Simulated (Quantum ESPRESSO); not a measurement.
# Angle-resolved view of monolayer T-TaS2, part 11 of 13

Aim: the bands that angle-resolved photoemission would see on monolayer T-TaS2, and the vacuum level. The plain 1×1 cell leaves out the charge-density wave that the real sheet forms.

Quantum ESPRESSO 7.5; DFT, PBE, plane waves, ultrasoft GBRV pseudopotentials, scalar-relativistic (the session's first sound run).

So far, work function, upper face (eV): step 7 (planar potential and vacuum level) 5.01; step 10 (with spin–orbit coupling: planar potential) 5.01; step 13 (with PBEsol: planar potential) 5.06.

### 14. With PBEsol

Level of this step: DFT, PBEsol, plane waves, ultrasoft GBRV pseudopotentials, scalar-relativistic (Quantum ESPRESSO).

The run is repeated with PBEsol on the same cell, to see how much the levels hang on the functional.

The input, bands.in:

```
&control
  calculation = 'bands'
  prefix = 'pes'
  outdir = './tmp'
  pseudo_dir = './pp'
  verbosity = 'high'
/
&system
  ibrav = 0
  nat = 3
  ntyp = 2
  ecutwfc = 40.0
  ecutrho = 200.0
  occupations = 'smearing'
  nbnd = 21
  smearing = 'fd'
  degauss = 0.00147
  nspin = 2
  starting_magnetization(2) = -0.046
/
&electrons
  conv_thr = 1.8e-08
  mixing_beta = 0.3
  electron_maxstep = 120
  mixing_mode = 'local-TF'
  diago_full_acc = .true.
/
ATOMIC_SPECIES
S 32.0600 s_pbesol_v1.4.uspp.F.UPF
Ta 180.9479 ta_pbesol_v1.uspp.F.UPF
CELL_PARAMETERS angstrom
 3.350000240 0.000000000 0.000000000
 -1.675000120 2.901183960 0.000000000
 0.000000000 0.000000000 17.930001930
ATOMIC_POSITIONS crystal
S 0.333333330 0.666666670 0.585496010
Ta 0.000000000 0.000000000 0.500000000
S 0.666666670 0.333333330 0.414503990
K_POINTS crystal
48
 0.33333333 0.33333333 0.00000000 1
 0.31666667 0.31666667 0.00000000 1
 0.30000000 0.30000000 0.00000000 1
 0.28333333 0.28333333 0.00000000 1
 0.26666667 0.26666667 0.00000000 1
 0.25000000 0.25000000 0.00000000 1
 ! [... 40 more points ...]
 0.36666667 0.26666667 0.00000000 1
 0.35000000 0.30000000 0.00000000 1
```

Command:

```sh
> OMP_NUM_THREADS=1 mpirun -n 4 pw.x -nk 4 -in bands.in > bands.out
```

The log of the run:

```text
[banner, memory and clock lines left out]
Program PWSCF v.7.5 starts

          URL

     Atomic positions and unit cell read from directory:
     ./tmp/pes.save/

     Message from routine setup:
     using ibrav=0 with symmetry is DISCOURAGED, use correct ibrav instead

     G-vector sticks info

     bravais-lattice index     =            0
     lattice parameter (alat)  =       6.3306  a.u.
     unit-cell volume          =    1175.9722 (a.u.)^3
     number of atoms/cell      =            3
     number of atomic types    =            2
     number of electrons       =        25.00
     number of Kohn-Sham states=           21
     kinetic-energy cutoff     =      40.0000  Ry
     charge density cutoff     =     200.0000  Ry
     Exchange-correlation= SLA  PW   PSX  PSC
                           (   1   4  10   8   0   0   0)

     celldm(1)=   6.330583  celldm(2)=   0.000000  celldm(3)=   0.000000
     celldm(4)=   0.000000  celldm(5)=   0.000000  celldm(6)=   0.000000

     crystal axes: (cart. coord. in units of alat)
               a(1) = (   1.000000   0.000000   0.000000 )
               a(2) = (  -0.500000   0.866025   0.000000 )
               a(3) = (   0.000000   0.000000   5.352239 )

     reciprocal axes: (cart. coord. in units 2 pi/alat)
               b(1) = (  1.000000  0.577351 -0.000000 )
               b(2) = (  0.000000  1.154701  0.000000 )
               b(3) = (  0.000000 -0.000000  0.186838 )

     PseudoPot. # 1 for S  read from file:
     ./pp/s_pbesol_v1.4.uspp.F.UPF
     Pseudo is Ultrasoft + core correction, Zval =  6.0
     Generated by new atomic code, or converted to UPF format
     Using radial grid of  907 points,  6 beta functions with:
                l(1) =   0
                l(2) =   0
                l(3) =   1
                l(4) =   1
                l(5) =   2
                l(6) =   2
     Q(r) pseudized with  8 coefficients,  rinner =    1.300   1.300   1.300
                                                       1.300   1.300

     PseudoPot. # 2 for Ta read from file:
     ./pp/ta_pbesol_v1.uspp.F.UPF
     Pseudo is Ultrasoft + core correction, Zval = 13.0
     Generated by new atomic code, or converted to UPF format
     Using radial grid of  921 points,  7 beta functions with:
                l(1) =   0
                l(2) =   0
                l(3) =   1
                l(4) =   1
                l(5) =   2
                l(6) =   2
                l(7) =   3
     Q(r) pseudized with  6 coefficients,  rinner =    1.300   1.300   1.300
                                                       1.300   1.300   1.300
                                                       1.300

     atomic species   valence    mass     pseudopotential
     S                 6.00    32.06000     S ( 1.00)
     Ta               13.00   180.94790     Ta( 1.00)

     Starting magnetic structure
     atomic species   magnetization
     S               0.000
     Ta             -0.046

     12 Sym. Ops., with inversion, found

                                    s                        frac. trans.

      isym =  1     identity

 cryst.   s( 1) = (     1          0          0      )
                  (     0          1          0      )
                  (     0          0          1      )

 cart.    s( 1) = (  1.0000000  0.0000000  0.0000000 )
                  (  0.0000000  1.0000000  0.0000000 )
                  (  0.0000000  0.0000000  1.0000000 )

      isym =  2     180 deg rotation - cart. axis [1,0,0]

 cryst.   s( 2) = (     1          0          0      )
                  (    -1         -1          0      )
                  (     0          0         -1      )

 cart.    s( 2) = (  1.0000000  0.0000000  0.0000000 )
                  (  0.0000000 -1.0000000  0.0000000 )
                  (  0.0000000  0.0000000 -1.0000000 )

      isym =  3     120 deg rotation - cryst. axis [0,0,1]

 cryst.   s( 3) = (     0          1          0      )
                  (    -1         -1          0      )
                  (     0          0          1      )

 cart.    s( 3) = ( -0.5000000 -0.8660258  0.0000000 )
                  (  0.8660250 -0.5000000  0.0000000 )
                  (  0.0000000  0.0000000  1.0000000 )

      isym =  4     120 deg rotation - cryst. axis [0,0,-1]

 cryst.   s( 4) = (    -1         -1          0      )
                  (     1          0          0      )
                  (     0          0          1      )

 cart.    s( 4) = ( -0.5000000  0.8660258  0.0000000 )
                  ( -0.8660250 -0.5000000  0.0000000 )
                  (  0.0000000  0.0000000  1.0000000 )

      isym =  5     180 deg rotation - cryst. axis [0,1,0]

 cryst.   s( 5) = (    -1         -1          0      )
[...]
cart.    s( 5) = ( -0.5000000 -0.8660258  0.0000000 )
[...]
isym =  6     180 deg rotation - cryst. axis [1,1,0]

 cryst.   s( 6) = (     0          1          0      )
[...]
cart.    s( 6) = ( -0.5000000  0.8660258  0.0000000 )
[...]
isym =  7     inversion

 cryst.   s( 7) = (    -1          0          0      )
[...]
cart.    s( 7) = ( -1.0000000  0.0000000  0.0000000 )
[...]
isym =  8     inv. 180 deg rotation - cart. axis [1,0,0]

 cryst.   s( 8) = (    -1          0          0      )
[...]
cart.    s( 8) = ( -1.0000000  0.0000000  0.0000000 )
[...]
isym =  9     inv. 120 deg rotation - cryst. axis [0,0,1]

 cryst.   s( 9) = (     0         -1          0      )
[...]
cart.    s( 9) = (  0.5000000  0.8660258  0.0000000 )
[...]
isym = 10     inv. 120 deg rotation - cryst. axis [0,0,-1]

 cryst.   s(10) = (     1          1          0      )
[...]
cart.    s(10) = (  0.5000000 -0.8660258  0.0000000 )
[...]
isym = 11     inv. 180 deg rotation - cryst. axis [0,1,0]

 cryst.   s(11) = (     1          1          0      )
                  (     0         -1          0      )
                  (     0          0          1      )

 cart.    s(11) = (  0.5000000  0.8660258  0.0000000 )
                  (  0.8660250 -0.5000000  0.0000000 )
                  (  0.0000000  0.0000000  1.0000000 )

      isym = 12     inv. 180 deg rotation - cryst. axis [1,1,0]

 cryst.   s(12) = (     0         -1          0      )
                  (    -1          0          0      )
                  (     0          0          1      )

 cart.    s(12) = (  0.5000000 -0.8660258  0.0000000 )
                  ( -0.8660250 -0.5000000  0.0000000 )
                  (  0.0000000  0.0000000  1.0000000 )

[...]
k(   44) = (   0.4166667   0.1666667   0.0000000), wk =   0.0208333
        k(   45) = (   0.4000000   0.2000000   0.0000000), wk =   0.0208333
        k(   46) = (   0.3833333   0.2333333   0.0000000), wk =   0.0208333
        k(   47) = (   0.3666667   0.2666667   0.0000000), wk =   0.0208333
        k(   48) = (   0.3500000   0.3000000   0.0000000), wk =   0.0208333

     Dense  grid:    56259 G-vectors     FFT dimensions: (  30,  30, 160)

     Smooth grid:    40187 G-vectors     FFT dimensions: (  25,  25, 144)

     Dynamical RAM for                 wfc:       1.61 MB

     Dynamical RAM for     wfc (w. buffer):       1.61 MB

     Dynamical RAM for           str. fact:       1.72 MB

     Dynamical RAM for           local pot:       0.00 MB

     Dynamical RAM for          nlocal pot:       4.68 MB

     Dynamical RAM for                qrad:       4.24 MB

     Dynamical RAM for          rho,v,vnew:      11.74 MB

     Dynamical RAM for           G-vectors:       3.53 MB

     Dynamical RAM for          h,s,v(r/c):       0.08 MB

     Dynamical RAM for          <psi|beta>:       0.02 MB

     Dynamical RAM for                 psi:       3.22 MB

     Dynamical RAM for                hpsi:       3.22 MB

     Dynamical RAM for                spsi:       3.22 MB

     Dynamical RAM for      wfcinit/wfcrot:       3.23 MB

     Dynamical RAM for           addusdens:      77.47 MB

     Generating pointlists ...
     new r_m :   0.3039 (alat units)  1.9238 (a.u.) for type    1
     new r_m :   0.3039 (alat units)  1.9238 (a.u.) for type    2

     The potential is recalculated from file :
     ./tmp/pes.save/charge-density

     negative rho (up, down):  4.702E-02 4.702E-02
     Starting wfcs are   21 randomized atomic wfcs

     Band Structure Calculation
     Davidson diagonalization with overlap

     Computing kpt #:     1  of    24 on this pool

     Computing kpt #:     2  of    24 on this pool

     Computing kpt #:     3  of    24 on this pool

     Computing kpt #:     4  of    24 on this pool

     Computing kpt #:     5  of    24 on this pool

     Computing kpt #:     6  of    24 on this pool

     Computing kpt #:     7  of    24 on this pool

     Computing kpt #:     8  of    24 on this pool

     Computing kpt #:     9  of    24 on this pool

     Computing kpt #:    10  of    24 on this pool

     Computing kpt #:    11  of    24 on this pool

     Computing kpt #:    12  of    24 on this pool

     Computing kpt #:    13  of    24 on this pool

     Computing kpt #:    14  of    24 on this pool

     Computing kpt #:    15  of    24 on this pool

     Computing kpt #:    16  of    24 on this pool

     Computing kpt #:    17  of    24 on this pool

     Computing kpt #:    18  of    24 on this pool

     Computing kpt #:    19  of    24 on this pool

     Computing kpt #:    20  of    24 on this pool

     Computing kpt #:    21  of    24 on this pool

     Computing kpt #:    22  of    24 on this pool

     Computing kpt #:    23  of    24 on this pool

     Computing kpt #:    24  of    24 on this pool

     ethr =  7.20E-11,  avg # of iterations = 58.6

     End of band structure calculation

 ------ SPIN UP ------------

          k = 0.3333 0.5774 0.0000 (  4986 PWs)   bands (ev):

   -68.7608 -35.3813 -35.3812 -35.1471 -12.7025 -12.7025  -5.4297  -5.2520
    -5.2520  -3.5645  -3.5645  -3.4146   1.4524   1.6831   1.6831   4.4494
     4.4494   6.3873   8.4374   8.4404   8.4404

          k = 0.3167 0.5485 0.0000 (  4982 PWs)   bands (ev):

   -68.7609 -35.3948 -35.3661 -35.1474 -12.7411 -12.6757  -5.5658  -5.2533
    -5.0783  -3.6564  -3.5421  -3.3463   1.3440   1.5498   1.9418   4.1964
     4.7066   6.3966   8.1506   8.2448   8.8366

          k = 0.3000 0.5196 0.0000 (  4994 PWs)   bands (ev):

   -68.7610 -35.4056 -35.3505 -35.1482 -12.7804 -12.6747  -5.7064  -5.2448
    -4.8383  -3.7627  -3.5557  -3.2280   1.2078   1.4251   2.2451   3.9522
     4.9660   6.4208   7.8702   7.9753   9.1189

          k = 0.2833 0.4907 0.0000 (  5000 PWs)   bands (ev):

   -68.7613 -35.4126 -35.3349 -35.1495 -12.8197 -12.7035  -5.7878  -5.2319
    -4.5955  -3.8412  -3.6092  -3.0916   1.0871   1.3101   2.5223   3.7417
     5.2008   6.4573   7.6183   7.6898   8.7424

          k = 0.2667 0.4619 0.0000 (  5004 PWs)   bands (ev):

   -68.7618 -35.4157 -35.3192 -35.1515 -12.8581 -12.7639  -5.8034  -5.2205
    -4.3613  -3.8779  -3.7000  -2.9420   0.9774   1.2050   2.7340   3.5886
     5.3726   6.5072   7.4190   7.4388   8.3216

          k = 0.2500 0.4330 0.0000 (  5004 PWs)   bands (ev):

   -68.7624 -35.4144 -35.3039 -35.1542 -12.8953 -12.8552  -5.7532  -5.2142
    -4.1556  -3.8652  -3.8103  -2.7821   0.8693   1.1096   2.8497   3.5013
     5.4359   6.5718   7.2525   7.2948   7.9507

          k = 0.2333 0.4041 0.0000 (  5008 PWs)   bands (ev):

   -68.7631 -35.4089 -35.2889 -35.1575 -12.9744 -12.9308  -5.6408  -5.2121
    -4.0939  -3.8232  -3.8014  -2.6153   0.7565   1.0243   2.8809   3.4466
     5.3654   6.6424   7.1076   7.2284   7.6792

          k = 0.2167 0.3753 0.0000 (  5016 PWs)   bands (ev):

   -68.7640 -35.3993 -35.2747 -35.1613 -13.1166 -12.9643  -5.4735  -5.2089
    -4.2342  -3.6900  -3.6772  -2.4461   0.6395   0.9502   2.8606   3.3869
     5.1821   6.6696   6.9525   7.1369   7.5444

          k = 0.2000 0.3464 0.0000 (  5016 PWs)   bands (ev):

[...]
4.9290   6.5023   6.9391   6.9525   7.3950

          k = 0.1833 0.3175 0.0000 (  5025 PWs)   bands (ev):

[...]
4.6426   6.2287   6.6968   7.0341   7.1684

          k = 0.1667 0.2887 0.0000 (  5037 PWs)   bands (ev):

[...]
4.3490   5.9502   6.4159   6.9085   7.1685

          k = 0.1500 0.2598 0.0000 (  5037 PWs)   bands (ev):

[...]
4.0694   5.6871   6.1375   6.6604   7.2953

          k = 0.1333 0.2309 0.0000 (  5039 PWs)   bands (ev):

[...]
3.8252   5.4447   5.8747   6.4217   7.3907

          k = 0.1167 0.2021 0.0000 (  5065 PWs)   bands (ev):

[...]
3.6898   5.2249   5.6337   6.1939   7.4102

          k = 0.1000 0.1732 0.0000 (  5055 PWs)   bands (ev):

[...]
3.7897   5.0278   5.4177   5.9756   7.1018

          k = 0.0833 0.1443 0.0000 (  5059 PWs)   bands (ev):

[...]
3.8803   4.8525   5.2283   5.7664   6.7365

[...]
------ SPIN DOWN ----------

[...]
k = 0.4667 0.3464 0.0000 (  5018 PWs)   bands (ev):

[...]
4.7719   5.1841   6.3325   7.4043   8.4347

          k = 0.4500 0.3753 0.0000 (  5018 PWs)   bands (ev):

[...]
4.8666   5.4746   6.4109   7.7350   8.4824

          k = 0.4333 0.4041 0.0000 (  5002 PWs)   bands (ev):

[...]
4.9605   5.8257   6.4985   8.1247   8.3236

          k = 0.4167 0.4330 0.0000 (  4996 PWs)   bands (ev):

[...]
5.0276   6.2212   6.5581   8.2300   8.5282

          k = 0.4000 0.4619 0.0000 (  4984 PWs)   bands (ev):

   -68.7611 -35.4338 -35.3105 -35.1493 -12.9517 -12.5711  -6.2021  -5.1008
    -4.2361  -3.7908  -3.6880  -2.9457   0.3954   2.2011   2.3899   3.8558
     5.0460   6.5555   6.6472   8.2464   8.8199

          k = 0.3833 0.4907 0.0000 (  4976 PWs)   bands (ev):

   -68.7609 -35.4221 -35.3288 -35.1482 -12.8801 -12.5991  -6.0142  -5.1596
    -4.4811  -3.7393  -3.7240  -3.0608   0.6759   2.0904   2.1731   3.9003
     4.9981   6.5013   7.0925   8.3511   8.9439

          k = 0.3667 0.5196 0.0000 (  4980 PWs)   bands (ev):

   -68.7607 -35.4092 -35.3472 -35.1475 -12.8109 -12.6308  -5.8081  -5.2057
    -4.7842  -3.6754  -3.6736  -3.1941   0.9649   1.9566   1.9611   4.0262
     4.8753   6.4391   7.5469   8.4685   8.9045

          k = 0.3500 0.5485 0.0000 (  4972 PWs)   bands (ev):

   -68.7605 -35.3953 -35.3647 -35.1469 -12.7496 -12.6655  -5.5913  -5.2366
    -5.0699  -3.6135  -3.5995  -3.3310   1.2571   1.7577   1.8226   4.2161
     4.6849   6.3995   8.0004   8.5160   8.7078

     XML data file, pseudopotentials, collected wavefunctions

                                        0.00s GPU  (    1414 calls)
```

The job ended after 58 s (4 MPI ranks of Intel Xeon Platinum 8259CL at 2.50GHz (Skylake/Cascade Lake), shared host; 3.9 min of CPU time).

A(k,E), total, spin up over k along the path and E. Zero: Fermi level.

Values in eV⁻¹, 12 rows by 16 columns, each cell a mean:
```
1.18 0.54 0.23 0.93 1.32 1.87 2.70 2.38 1.19 1.30 1.55 0.75 0.76 1.00 0.91 1.20
0.13 1.13 1.61 1.02 0.65 0.46 0.16 0.28 0.83 0.61 0.18 0.88 1.38 1.14 0.45 0.11
1.47 0.36 0.18 0.73 0.66 0.12 0.08 0.09 0.20 1.28 1.72 1.02 0.50 0.77 1.50 1.78
1.28 1.73 1.53 1.05 1.29 1.55 0.61 1.25 1.72 0.63 0.11 0.06 0.05 0.06 0.39 0.99
0.06 0.10 0.33 0.84 0.94 1.25 2.42 1.64 0.95 0.64 0.14 0.08 0.07 0.53 0.61 0.07
0.04 0.04 0.06 0.11 0.18 1.09 1.68 1.58 0.61 0.48 0.91 0.94 0.94 0.45 0.05 0.04
0.07 0.13 0.71 0.96 1.70 1.66 0.59 1.06 1.77 1.75 1.55 1.04 1.03 0.54 0.11 0.07
1.73 1.20 1.02 1.72 1.17 0.39 0.69 0.45 0.93 0.84 0.73 1.02 0.97 1.47 1.44 1.67
1.17 2.31 2.02 0.99 1.01 1.55 1.62 1.62 1.12 1.21 1.45 1.72 1.81 1.80 2.20 1.25
2.29 1.25 1.68 1.90 1.28 0.19 0.09 0.11 0.63 1.63 1.35 0.95 0.92 0.94 1.03 2.21
0.45 0.81 0.28 0.10 0.42 0.86 0.87 0.87 0.74 0.21 0.58 0.81 0.33 0.60 0.90 0.52
0.04 0.04 0.03 0.03 0.03 0.04 0.06 0.05 0.03 0.03 0.04 0.17 0.65 0.39 0.08 0.04
```
Columns: k along the path (Å⁻¹) from 0 to 2.96; rows upwards: E (eV) from -7.7 to 4.47.

Peaks of A(k,E) at the labelled points: for each region the eleven nearest the zero at most, each over 6 % of that point's highest, and the highest may be left out; weight and spread sum the levels within three half widths or 0.3 eV, so near peaks share levels. Peaks of the spectral function, the first 40 of 62 rows:

| point | weight on | E (eV) | A (1/eV) | weight near the peak | rms spread of levels (eV) |
| --- | --- | --- | --- | --- | --- |
| K | total | -5.32 | 14.31 | 6 | 0.084 |
| K | total | -3.62 | 14.8 | 6 | 0.071 |
| K | total | 1.4 | 8.503 | 6 | 0.109 |
| K | total | 1.62 | 13.68 | 6 | 0.109 |
| K | total | 4.38 | 12.76 | 4 | 0 |
| K | top | -5.32 | 3.889 | 1.689 | 0.086 |
| K | top | -3.62 | 4.274 | 1.867 | 0.074 |
| K | top | 1.62 | 2.128 | 0.765 | 0.082 |
| K | top | 4.38 | 2.337 | 0.733 | 0 |
| K | middle | -5.32 | 2.642 | 1.002 | 0.075 |
| K | middle | -3.64 | 3.772 | 1.256 | 0.041 |
| K | middle | 1.4 | 4.981 | 3.282 | 0.112 |
| K | middle | 1.62 | 7.118 | 3.282 | 0.112 |
| K | middle | 4.38 | 5.352 | 1.677 | 0 |
| Γ | total | -6.3 | 6.387 | 2 | 0 |
| Γ | total | -3.86 | 12.72 | 4 | 0 |
| Γ | total | -2.68 | 6.469 | 2 | 0 |
| Γ | total | -0.72 | 13.02 | 4 | 0 |
| Γ | total | 0.1 | 13.75 | 6 | 0.121 |
| Γ | total | 0.34 | 8.25 | 6 | 0.121 |
| Γ | total | 4.02 | 13.63 | 6 | 0.133 |
| Γ | total | 4.28 | 8.324 | 6 | 0.133 |
| Γ | top | -6.3 | 1.507 | 0.472 | 0 |
| Γ | top | -3.86 | 2.034 | 0.637 | 0 |
| Γ | top | -2.68 | 1.868 | 0.582 | 0 |
| Γ | top | -0.72 | 4.63 | 1.443 | 0 |
| Γ | top | 0.1 | 1.089 | 0.683 | 0.125 |
| Γ | top | 0.34 | 1.501 | 0.683 | 0.125 |
| Γ | top | 4.02 | 3.851 | 1.672 | 0.132 |
| Γ | top | 4.28 | 2.256 | 1.672 | 0.132 |
| Γ | middle | -6.3 | 2.748 | 0.862 | 0 |
| Γ | middle | -3.86 | 5.425 | 1.712 | 0 |
| Γ | middle | -2.68 | 1.021 | 0.306 | 0 |
| Γ | middle | -0.72 | 0.775 | 0.198 | 0 |
| Γ | middle | 0.1 | 8.093 | 3.05 | 0.1 |
| Γ | middle | 4.02 | 4.512 | 1.495 | 0.066 |
| M | total | -6.84 | 6.403 | 2 | 0 |
| M | total | -4.88 | 6.711 | 2 | 0 |
| M | total | -4.38 | 6.919 | 2 | 0 |
| M | total | -3.9 | 6.757 | 2 | 0 |

Levels are drawn here with a half width of 0.1 eV, so heights of A(k,E) don't compare between steps with other widths.

(Continued in part 12 of 13.)

[Logs are printed without paths, hosts, clocks, repeated set-up lines and the standing remarks that a program may print on its own settings, such as how far it seeks lower states.]

[Hosts, paths, dates, database ids (printed as entryN), source tags and the programs' standing remarks are cut or masked in the printed files.]

[Maps of the electrostatic potential energy from the unnamed code leave out the sawtooth potential of an applied field or a dipole correction, so their vacuum need not be flat; work functions include it.]
